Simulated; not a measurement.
**Quasiparticle gap of InSe (layers cut from the bulk crystal)**

Wanted: the fundamental gap of InSe (layers cut from the bulk crystal) with a many-body correction, and what it costs.

Calculated with an electronic-structure code; PBE, then G0W0 on it, plane waves, PAW.

### 1. Set-up

The cell holds 8 atoms: 4 Se and 4 In. Cell: a = 4.047 Å, b = 4.047 Å, c = 55.900 Å, α = 90.0°, β = 90.0°, γ = 120.0°. It derives from InSe. Regions: layer 1, 4 atoms (2 Se and 2 In); layer 2, 4 atoms (2 Se and 2 In). Vacuum lies along c.

The start is a generated structure, not a measured one. At the settings of the band run the largest force is still 0.08 eV/Å. The default PAW set here is soft_2. Its files were made with PBE. The Coulomb interaction is cut off across the vacuum.

### 2. Relaxing the structure

A relaxation at this level of theory: leftover forces would pass straight into the levels.

This step: DFT, PBE-D3(BJ), plane waves, PAW.

input.yaml

```yaml
crystal:
  lattice:
    - [4.0473293151, 0.0, 0.0]
    - [-2.0236646575, 3.5050900044, 0.0]
    - [0.0, 0.0, 55.9]
  atoms:
    - { symbol: Se, position: [0.33333333, 0.66666666, 0.3717922884] }
    - { symbol: In, position: [0.66666667, 0.33333334, 0.3942716157] }
    - { symbol: In, position: [0.66666667, 0.33333334, 0.4442557998] }
    - { symbol: Se, position: [0.33333333, 0.66666666, 0.4667351272] }
    - { symbol: Se, position: [0.66666667, 0.33333334, 0.5332546737] }
    - { symbol: In, position: [0.0, 0.0, 0.5557380696] }
    - { symbol: In, position: [0.0, 0.0, 0.6057243157] }
    - { symbol: Se, position: [0.66666667, 0.33333334, 0.6282077116] }
  periodic: [true, true, false]
kpoints:
  mp_grid: { grid: [6, 6, 1] }
hamiltonian:
  xc: pbe
  dispersion: d3bj
scf:
  occupations: { method: fermi_dirac, width: 0.02 }
relax:
  f_tol: 0.01
  max_steps: 100
  cell: {}
```

The run is started by

```sh
$ dft run input.yaml --threads 3 --pin off --max-ram 92160MiB --backend cuda --events-out ev --progress --plain --runs-dir out --devices 1 --max-vram 13GiB
```

Numbers of over 12 decimals in the logs are rounded to 6 here.

What it wrote:

```text
GPUs: using 1 of 1 available (devices: 1).
Engine: dft, x86_64-unknown-linux-gnu
Pseudopotentials: kind: paw
Pseudopotential: Se, paw, valence charge 16, recommended cutoff 420 eV (normal), Se.paw
Pseudopotential: In, paw, valence charge 13, recommended cutoff 420 eV (normal), In.paw
Functional definition: PBE
  parameter kappa = 0.804
  parameter beta = 0.066725
  exchange = pbe_x(kappa = kappa, mu = beta*pi^2/3)
  correlation = pbe_c(beta = beta)
device memory: the entry about to start is reckoned to put 5.7 GiB on a device that reports 53.3 GiB free (of which the cap on the GPU budget leaves the run 13.0 GiB)
GPU FFT provider: cuFFT
GPU libraries: cuBLAS 13.8.2, cuFFT 12.4.0, cuSOLVER 12.3.4
Crystal: 8 atoms, lattice volume = 793.012 Å³
Basis set: ecut = 420 eV, 15547 PW (Γ), exchange–correlation on 60×60×750 points (8 copies of the dense FFT grid, shifted against one another)
Bands: 70, of which v1, the nominal top of the filled ones, is band 58 counted from 1 (57 counted from 0)
Symmetry: 6 space group operations
Space group: P3m1 (ITA 156), of the structure as read, at distance tolerance 9.3e-5 Å
k-points: 7 of 36 (time reversal used)
Non-local potential: Se, projectors of the file, l = 0: 2, l = 1: 2, l = 2: 3, l = 3: 1
Non-local potential: In, projectors of the file, l = 0: 2, l = 1: 2, l = 2: 2, l = 3: 2
PAW form: soft (Blöchl's): semilocal exchange-correlation on the pseudo side does not see the compensation charge
PAW one-centre angular grid: Se, 590 points (default); XC on 64 Gauss nodes
PAW one-centre angular grid: In, 590 points (default); XC on 64 Gauss nodes
Initial density: superposition of atomic densities (neutral atoms: chi_scale 0, normalization atom), corrected by the library's trained network
Initial wavefunctions: pseudopotential atomic-orbital guess
GPU buffer pool allocated for 337500 grid points (all kernels)
GPU transforms: local potential and band sums: pruned to the plane-wave sphere, on 27×27×375
Functional: x = pbe(κ = 0.804, μ = 0.219515), c = pbe(β = 0.066725)
SCF iter   1: F=—  HF=-44273.806527 eV  |F-HF|=—  |Δ(HF+E_count)|=         —  Δρ=1.13e-3  dr2=4.27e-2  ethr=1.77e-3  ⟨swp⟩=11.1  Hψ=2474  notcnv=0  defer=5
preconditioner: auto → Resta (q_TF=auto, 1.980 Å⁻¹)  ε∞=1.7  [insulator: Δε(μ)=1.179 eV  Ē_g=13.857 eV  σ=0.020 eV  W_gap=1.00  n_scr=124 (ndim 8)  ℏωp=11.5 eV  f_vac=0.686  D(μ)=0.00/eV (n_scr^D=0)  ε∞_Penn≈1.7  vacuum switching on, ρ_ref=1.4e-2 e/Å³]
SCF iter   2: F=—  HF=-44273.813133 eV  |F-HF|=—  |Δ(HF+E_count)|=   6.61e-3  Δρ=9.91e-4  dr2=1.09e-1  ethr=3.68e-5  ⟨swp⟩=3.9  Hψ=1002  notcnv=0  defer=52
SCF iter   3: F=—  HF=-44273.802766 eV  |F-HF|=—  |Δ(HF+E_count)|=   1.04e-2  Δρ=3.74e-4  dr2=8.27e-3  ethr=3.68e-5  ⟨swp⟩=2.9  Hψ=547  notcnv=0  defer=52
SCF iter   4: F=—  HF=-44273.802448 eV  |F-HF|=—  |Δ(HF+E_count)|=   3.18e-4  Δρ=1.90e-4  dr2=4.78e-4  ethr=7.13e-6  ⟨swp⟩=2.9  Hψ=596  notcnv=0  defer=52
SCF iter   5: F=—  HF=-44273.802209 eV  |F-HF|=—  |Δ(HF+E_count)|=   2.39e-4  Δρ=8.31e-5  dr2=1.07e-4  ethr=4.12e-7  ⟨swp⟩=3.1  Hψ=781  notcnv=0  defer=52
SCF iter   6: F=—  HF=-44273.802249 eV  |F-HF|=—  |Δ(HF+E_count)|=   4.04e-5  Δρ=4.93e-5  dr2=2.44e-4  ethr=9.22e-8  ⟨swp⟩=2.7  Hψ=831  notcnv=0  defer=52
SCF iter   7: F=—  HF=-44273.802238 eV  |F-HF|=—  |Δ(HF+E_count)|=   1.05e-5  Δρ=1.71e-5  dr2=9.39e-6  ethr=9.22e-8  ⟨swp⟩=2.4  Hψ=536  notcnv=0  defer=52
SCF iter   8: F=—  HF=-44273.802673 eV  |F-HF|=—  |Δ(HF+E_count)|=   4.35e-4  Δρ=9.14e-6  dr2=7.61e-7  ethr=8.10e-9  ⟨swp⟩=2.6  Hψ=716  notcnv=0  defer=52
SCF iter   9: F=—  HF=-44273.802674 eV  |F-HF|=—  |Δ(HF+E_count)|=   8.99e-7  Δρ=3.58e-6  dr2=1.68e-7  ethr=6.56e-10  ⟨swp⟩=3.1  Hψ=808  notcnv=0  defer=52
SCF iter  10: F=-44273.802674 eV  HF=-44273.802674 eV  |F-HF|=1.07e-8  |Δ(HF+E_count)|=   2.64e-9  Δρ=1.44e-6  dr2=3.17e-8  ethr=8.62e-11  ⟨swp⟩=5.7  Hψ=1829  notcnv=0
SCF 1 converged in 10 iterations: F = -44273.802674 eV  dr2 = 3.17e-8
  greatest PAW one-centre occupation: 1.000 electrons in one spin orbital (limit 2), on the Se atom at site 4 (counted from 0), in its partial waves of l = 2
relax step   1: F+E_penalty+E_count = -44273.80267419 eV  Δ(F+E_penalty+E_count) = +0.000e0 eV  max|allowed force component| = 2.459e-1 eV/Å  Δτ_max = 0.0000 Å  P = +0.152 N/m  Ω = 793.012 Å³  fix = [c, alpha, beta]  reactions: c +0.000 N/m  (10 SCF iters, dr2 threshold 1.00e-7 eV, accepted)
[... from here on, the SCF cycles and remarks between the steps are left out ...]
relax step   2: F+E_penalty+E_count = -44273.81674509 eV  Δ(F+E_penalty+E_count) = -1.407e-2 eV  max|allowed force component| = 2.942e-1 eV/Å  Δτ_max = 0.1912 Å  P = -1.290 N/m  Ω = 782.603 Å³  energy of the carried Pulay correction = +5.796e-4 eV  fix = [c, alpha, beta]  reactions: c -0.000 N/m  (9 SCF iters, dr2 threshold 8.00e-7 eV, accepted)
relax step   3: F+E_penalty+E_count = -44273.86765619 eV  Δ(F+E_penalty+E_count) = -5.091e-2 eV  max|allowed force component| = 6.096e-2 eV/Å  Δτ_max = 0.1939 Å  P = -0.254 N/m  Ω = 784.770 Å³  energy of the carried Pulay correction = +4.579e-4 eV  fix = [c, alpha, beta]  reactions: c -0.000 N/m  (9 SCF iters, dr2 threshold 8.00e-7 eV, accepted)
relax step   4: F+E_penalty+E_count = -44273.87211272 eV  Δ(F+E_penalty+E_count) = -4.457e-3 eV  max|allowed force component| = 7.495e-2 eV/Å  Δτ_max = 0.1951 Å  P = +0.272 N/m  Ω = 785.153 Å³  energy of the carried Pulay correction = +4.364e-4 eV  fix = [c, alpha, beta]  reactions: c +0.000 N/m  (10 SCF iters, dr2 threshold 2.32e-7 eV, accepted)
relax step   5: F+E_penalty+E_count = -44273.87544546 eV  Δ(F+E_penalty+E_count) = -3.333e-3 eV  max|allowed force component| = 1.229e-2 eV/Å  Δτ_max = 0.0423 Å  P = -0.229 N/m  Ω = 791.494 Å³  energy of the carried Pulay correction = +8.369e-5 eV  fix = [c, alpha, beta]  reactions: c -0.000 N/m  (9 SCF iters, dr2 threshold 3.51e-7 eV, accepted)
relax step   6: F+E_penalty+E_count = -44273.87682287 eV  Δ(F+E_penalty+E_count) = -1.377e-3 eV  max|allowed force component| = 3.210e-3 eV/Å  Δτ_max = 0.0289 Å  P = -0.019 N/m  Ω = 788.150 Å³  energy of the carried Pulay correction = +2.691e-4 eV  fix = [c, alpha, beta]  reactions: c -0.000 N/m  (10 SCF iters, dr2 threshold 2.22e-8 eV, accepted)
relax step   7: F+E_penalty+E_count = -44273.87697653 eV  Δ(F+E_penalty+E_count) = -1.537e-4 eV  max|allowed force component| = 2.297e-3 eV/Å  Δτ_max = 0.0138 Å  P = +0.003 N/m  Ω = 787.510 Å³  energy of the carried Pulay correction = +3.047e-4 eV  fix = [c, alpha, beta]  reactions: c +0.000 N/m  (12 SCF iters, accepted)
relax step   8: F+E_penalty+E_count = -44273.87664710 eV  Δ(F+E_penalty+E_count) = +3.294e-4 eV  max|allowed force component| = 2.320e-3 eV/Å  Δτ_max = 0.0000 Å  P = +0.003 N/m  Ω = 787.510 Å³  fix = [c, alpha, beta]  reactions: c +0.000 N/m  stress off target by 2.77e-3 N/m on what of the cell is left free  SCF on the basis re-selected at this cell (its energy is not comparable with the rows above)  (8 SCF iters)
basis re-selected at this cell: Δ(F+E_penalty+E_count) = +3.294e-4 eV, ΔP = -0.000 N/m vs the last step (what re-selecting the basis moved, of the pressure what is left beyond the Pulay correction that the steps carried, after the strain that the cell walked since its last selection, with what the two solves' SCF thresholds leave and, on support functions, any second-order correction that the steps lacked; it is no measure of the basis error at this ecutwfc). The dense FFT grid was sized anew with the basis: this SCF ran on 27×27×375 points, the steps before it on 30×30×375, so part of this shift can come from that change (see relax.cell in the input reference). [rest of the remark cut]
SCF converged after 8 iterations
Free energy (F): -44273.876647 eV
Harris-Foulkes:  -44273.876647 eV  (|F-HF|=5.82e-11)
Internal energy: -44273.876647 eV  (E = F + TS)
E sigma→0 (E₀):  -44273.876647 eV
Fermi energy:    -5.117679 eV
--- Per-component energies (eV) ---
  E_band       = -3271.832108
  E_kinetic    = 1444.192974
  E_local      = -752139.387873  (includes V_loc(G=0)·N_el)
  E_nonlocal   = -914.110592
  E_hartree    = 374732.122730
  E_xc         = -1276.810352
  E_vxc        = -788.111490  (∫ρ·V_xc dr)
  E_paw        = -24265.530738  (= ΣΔE_a)
  E_vpaw       = -338.658152  (= ΣTr[D̂ρ^β])
  E_aug_tail   = -0.002304  (compensation charges beyond the density's cutoff)
  E_ewald      = 358147.724911
  E_disp       = -2.075404  (pairwise vdW)
  E_smearing   = -0.000000  (= −TS)
  E_closure    = 0.000000  (closes the sum)
  Σ components = -44273.876647   (vs F -44273.876647, Δ=0.00e0)
--- Forces (eV/Å), atoms counted from 1 ---
  atom   1  Se     0.00000000    -0.00000000     0.00004984
  atom   2  In     0.00000000     0.00000000     0.00216939
  atom   3  In     0.00000000     0.00000000    -0.00202184
  atom   4  Se     0.00000000    -0.00000000    -0.00118587
  atom   5  Se     0.00000000    -0.00000000     0.00135849
  atom   6  In     0.00000000     0.00000000     0.00196058
  atom   7  In     0.00000000     0.00000000    -0.00231982
  atom   8  Se    -0.00000000    -0.00000000    -0.00001081
  max |Σ_I F_I| component: 4.74e-8 eV/Å
--- 2D stress c σ (N/m, compression-positive) ---
        0.002771      -0.000000      -0.000000
       -0.000000       0.002771       0.000000
       -0.000000       0.000000       0.000000
  P = ½ c Tr σ = 0.0028 N/m
--- Band table (eV; the first three rows and the last of 7) ---
  k-point 0: bands = [... 54 lower, -6.4079, -6.3560, -6.3560, -5.6916, -4.5949, -3.8822, -3.1678, -3.0948, ... 8 higher]
  k-point 1: bands = [... 54 lower, -6.6898, -6.6010, -6.1434, -5.6779, -3.5630, -3.3198, -2.5210, -2.4395, ... 8 higher]
  k-point 2: bands = [... 54 lower, -7.1650, -7.0431, -6.4198, -6.2626, -3.6529, -3.5204, -3.3305, -3.1618, ... 8 higher]
  k-point 6: bands = [... 54 lower, -7.3823, -7.2604, -7.0697, -6.9050, -3.4911, -3.4042, -2.9003, -2.8606, ... 8 higher]
  ° read free of the cell's end (the report's vacuum.weakly_bound_levels)
--- Relaxed structure (7 steps of the walk, 7 accepted, 1 SCFs on fresh bases) ---
  F+E_penalty+E_count = -44273.87664710 eV   max|allowed force component| = 2.320e-3 eV/Å   (the final SCF, on the basis selected at the relaxed cell)
  cell:  # Å, volume = 787.5102 Å³
    - [4.033266, -2.8767159483504613e-11, 0]
    - [-2.016633, 3.492911, 0]
    - [0, 0, 55.9]
  atoms:
    - { symbol: Se, position: [0.333333, 0.666667, 0.377502] }
    - { symbol: In, position: [0.666667, 0.333333, 0.400594] }
    - { symbol: In, position: [0.666667, 0.333333, 0.450590] }
    - { symbol: Se, position: [0.333333, 0.666667, 0.473613] }
    - { symbol: Se, position: [0.666667, 0.333333, 0.526405] }
    - { symbol: In, position: [1.0166708059331618e-17, -9.251858607554758e-18, 0.549398] }
    - { symbol: In, position: [1.0183467096212638e-17, -9.251858607554655e-18, 0.599392] }
    - { symbol: Se, position: [0.666667, 0.333333, 0.622486] }
```

Elapsed: 28 s, on 1 × NVIDIA H100 80GB HBM3 (shared by 6 runs) with 3 threads of AMD EPYC 7R13 (Zen 3), shared host; peak memory 1.2 GiB.

Step by step:

| step | energy less that of the first step (eV) | largest force component (eV/Å) | volume (Å³) |
| --- | --- | --- | --- |
| 1 | 0.0000 | 0.2459 | 793.01 |
| 2 | -0.0141 | 0.2942 | 782.60 |
| 3 | -0.0650 | 0.0610 | 784.77 |
| 4 | -0.0694 | 0.0750 | 785.15 |
| 5 | -0.0728 | 0.0123 | 791.49 |
| 6 | -0.0741 | 0.0032 | 788.15 |
| 7 | -0.0743 | 0.0023 | 787.51 |
| 8* | -0.0740 | 0.0023 | 787.51 |

Relaxation steps marked * repeat the geometry before them on a plane-wave basis chosen anew for their cell, so energy and pressure can jump there.

The run keeps the 6 symmetry operations that it works with, so distortions that break them were not tested.

| cell as run | before | after | change |
| --- | --- | --- | --- |
| a (Å) | 4.047 | 4.033 | -0.3 % |
| b (Å) | 4.047 | 4.033 | -0.3 % |

The atoms that moved most (Å, along periodic axes as changes of fractional coordinates times the final cell, across vacuum about the mean position):

| atom | dx | dy | dz | length |
| --- | --- | --- | --- | --- |
| Se4 | 0.000 | 0.000 | 0.384 | 0.384 |
| Se5 | 0.000 | 0.000 | -0.383 | 0.383 |
| In6 | 0.000 | 0.000 | -0.354 | 0.354 |
| In3 | 0.000 | 0.000 | 0.354 | 0.354 |
| In7 | 0.000 | 0.000 | -0.354 | 0.354 |
| In2 | 0.000 | 0.000 | 0.353 | 0.353 |
| Se8 | 0.000 | 0.000 | -0.320 | 0.320 |
| Se1 | 0.000 | 0.000 | 0.319 | 0.319 |

### 3. The PBE band structure

Levels along a band path, at the cheap level, show where the edges lie and whether the meshes to come will hold them.

This step: DFT, PBE, plane waves, PAW.

The cell differs from the one that the last finished run ended in (c 55.900 → 50.600 Å).

input.yaml

```yaml
crystal:
  lattice:
    - [4.0332661517, 0.0, 0.0]
    - [-2.0166330758, 3.4929109476, 0.0]
    - [0.0, 0.0, 50.6]
  atoms:
    - { symbol: Se, position: [0.3333333333, 0.6666666667, 0.3646777383] }
    - { symbol: In, position: [0.6666666667, 0.3333333333, 0.3901887342] }
    - { symbol: In, position: [0.6666666667, 0.3333333333, 0.4454208876] }
    - { symbol: Se, position: [0.3333333333, 0.6666666667, 0.4708554273] }
    - { symbol: Se, position: [0.6666666667, 0.3333333333, 0.5291778991] }
    - { symbol: In, position: [0.0, 0.0, 0.5545785117] }
    - { symbol: In, position: [0.0, 0.0, 0.6098095269] }
    - { symbol: Se, position: [0.6666666667, 0.3333333333, 0.6353222617] }
  periodic: [true, true, false]
kpoints:
  mp_grid: { grid: [6, 6, 1] }
  band_path:
    path:
      - [0, 0, 0]
      - [0.5, 0, 0]
      - [0.3333333333333, 0.3333333333333, 0]
      - [0, 0, 0]
    npoints: 10
hamiltonian:
  xc: pbe
scf:
  occupations: { method: fermi_dirac, width: 0.02 }
  n_extra_bands: 6
output:
  eigenvalues: true
  forces: true
  stress: true
  write_density: true
  write_potential: true
  elf: true
  volumetric_format: npy
```

What it wrote:

```text
[...]
GPUs: using 1 of 1 available (devices: 1).
[...]
GPU FFT provider: cuFFT
GPU libraries: cuBLAS 13.8.2, cuFFT 12.4.0, cuSOLVER 12.3.4
Crystal: 8 atoms, lattice volume = 712.845 Å³
Basis set: ecut = 420 eV, 13993 PW (Γ), exchange–correlation on 54×54×720 points (8 copies of the dense FFT grid, shifted against one another)
Bands: 64, of which v1, the nominal top of the filled ones, is band 58 counted from 1 (57 counted from 0)
Symmetry: 6 space group operations
[...]
k-points: 7 of 36 (time reversal used)
[...]
GPU buffer pool allocated for 262440 grid points (all kernels)
[...]
SCF iter   1: F=—  HF=-44271.810454 eV  |F-HF|=—  |Δ(HF+E_count)|=         —  Δρ=1.18e-3  dr2=7.25e-2  ethr=1.77e-3  ⟨swp⟩=10.0  Hψ=2248  notcnv=0
[...]
SCF iter  10: F=-44271.801271 eV  HF=-44271.801271 eV  |F-HF|=6.69e-8  |Δ(HF+E_count)|=   1.56e-8  Δρ=2.57e-6  dr2=8.63e-8  ethr=8.62e-11  ⟨swp⟩=20.3  Hψ=4509  notcnv=0
SCF 1 converged in 10 iterations: F = -44271.801271 eV  dr2 = 8.63e-8
[...]
NSCF: frozen V_eff on 31 k-points
SCF converged after 10 iterations
Free energy (F): -44271.801271 eV
[...]
Internal energy: -44271.801271 eV  (E = F + TS)
E sigma→0 (E₀):  -44271.801271 eV
Fermi energy:    -5.117683 eV
[...]
--- Forces (eV/Å), atoms counted from 1 ---
  atom   1  Se     0.00000000    -0.00000000    -0.07637330
  atom   2  In    -0.00000000     0.00000000    -0.06627218
  atom   3  In    -0.00000000     0.00000000    -0.00400183
  atom   4  Se     0.00000000    -0.00000000    -0.02337283
  atom   5  Se     0.00000000    -0.00000000     0.01975420
  atom   6  In    -0.00000000     0.00000000     0.00766969
  atom   7  In    -0.00000000     0.00000000     0.06609643
  atom   8  Se     0.00000000     0.00000000     0.07649525
  max |Σ_I F_I| component: 4.57e-6 eV/Å
--- 2D stress c σ (N/m, compression-positive) ---
        2.537037      -0.000000       0.000000
       -0.000000       2.537037       0.000000
        0.000000       0.000000       0.000000
  P = ½ c Tr σ = 2.5370 N/m
--- Band table (eV; the first three rows and the last of 7) ---
  k-point 0: bands = [... 54 lower, -6.4078, -6.3560, -6.3560, -5.6916, -4.5949, -3.8822, -3.1677, -3.0948, ... 2 higher]
  k-point 1: bands = [... 54 lower, -6.6898, -6.6010, -6.1434, -5.6779, -3.5630, -3.3198, -2.5210, -2.4395, ... 2 higher]
  k-point 2: bands = [... 54 lower, -7.1650, -7.0431, -6.4198, -6.2627, -3.6529, -3.5204, -3.3305, -3.1618, ... 2 higher]
  k-point 6: bands = [... 54 lower, -7.3822, -7.2604, -7.0697, -6.9051, -3.4912, -3.4041, -2.9004, -2.8606, ... 2 higher]
```

Elapsed: 7.1 s, on 1 × NVIDIA H100 80GB HBM3 (shared by 6 runs) with 3 threads; peak memory 1.3 GiB.

This step gave:

```
filled bands                    : 58
gap                             : 1.031 eV
valence top at                  : k = (0.067, 0.067, 0.000)
conduction bottom at            : Γ
least direct gap                : 1.097 eV
cell height                     : 50.60 Å
thickness between outer atoms   : 13.69 Å
ionisation potential (top face) : 5.627 eV
electron affinity (top face)    : 4.597 eV
```

The gap is indirect, with the least direct gap 0.07 eV higher.

The electronic bands at the labelled points (eV, zero at the top of the highest nominally filled band):

| point | band 55 | band 56 | band 57 | band 58 | band 59 | band 60 | band 61 | band 62 |
| --- | --- | --- | --- | --- | --- | --- | --- | --- |
| Γ | -0.78 | -0.73 | -0.73 | -0.07 | 1.03 | 1.74 | 2.46 | 2.53 |
| halfway | -1.31 | -1.20 | -0.54 | -0.29 | 2.25 | 2.40 | 2.52 | 2.76 |
| M | -1.75 | -1.62 | -1.31 | -1.19 | 1.70 | 1.78 | 2.10 | 2.24 |
| halfway | -1.84 | -1.65 | -1.26 | -1.21 | 2.18 | 2.30 | 2.42 | 2.60 |
| K | -1.76 | -1.63 | -1.44 | -1.28 | 2.13 | 2.22 | 2.73 | 2.76 |
| halfway | -1.70 | -1.62 | -0.53 | -0.40 | 2.57 | 2.71 | 2.94 | 3.01 |
| Γ | -0.78 | -0.73 | -0.73 | -0.07 | 1.03 | 1.74 | 2.46 | 2.53 |

ELF in the ca plane at fractional y = 0.333, with atoms of In and Se within 0.2 Å of it. It is the smooth field of the valence electrons, not physical close to the nuclei.

Ten even steps from '0' (0.00) to '9' (0.85), each cell a mean:
```
00000000000000001234542222355422224442004788
00000000000000000011222223356332222210027998
00000000000000000001122001345310012110059984
00000000000000000000122000245310012110069962
00000000000000000001122101345320022110049985
00000000000000000012222223356332222221027998
00000000000000001235553222345322234543103688
00000000000000013567776422222222357776200244
00000000000000024678877531000012467887410001
00000000000000024678877531000012467887400011
00000000000000012467775322222222356775201355
```
Columns run along c (16.0 Å, from fractional 0.22 to 0.54 of the cell), rows up along a (4.0 Å). Atoms in or near the plane, at fractional coordinates: In at (0.39, 0.67), In at (0.45, 0.67), Se at (0.53, 0.67).

Valence density in the ca plane at fractional y = 0.333, with atoms of In and Se within 0.2 Å of it. It is the smooth field of the valence electrons, not physical close to the nuclei.

Ten steps, logarithmic in the rise over the least value, from '0' (0 e/Å³) to '9' (35 e/Å³), each cell a mean:
```
00000000000000000000001111000011111000000011
00000000000000000000012343111124421000000134
00000000000000000000014665311246642000001268
00000000000000000000014776311257752000001379
00000000000000000000013565211246642000001257
00000000000000000000012332100123321000000123
00000000000000000000011111000001111000000011
00000000000000000000111000000000011100000000
00000000000000000001111000000000001110000000
00000000000000000000111000000000001110000000
00000000000000000000111000000000011100000000
```
Columns run along c (16.0 Å, from fractional 0.22 to 0.54 of the cell), rows up along a (4.0 Å). Atoms in or near the plane, at fractional coordinates: In at (0.39, 0.67), In at (0.45, 0.67), Se at (0.53, 0.67).

(Continued in part 2 of 2.)

[Paths, hosts, dates, memory and timing lines, banners, echoed tables and standing remarks are left out of the program output.]

[Logs are printed without paths, hosts, clocks, repeated set-up lines and the standing remarks that a program may print on its own settings, such as how far it seeks lower states.]

[Runs of the session that timed out or met a known fault of the program may be left out.]

[Cells called generated may have been cut or substituted from an entry of the Crystallography Open Database or the Materials Project.]

[Hosts, paths, dates, database ids (printed as entryN), source tags and the programs' standing remarks are cut or masked in the printed files.]
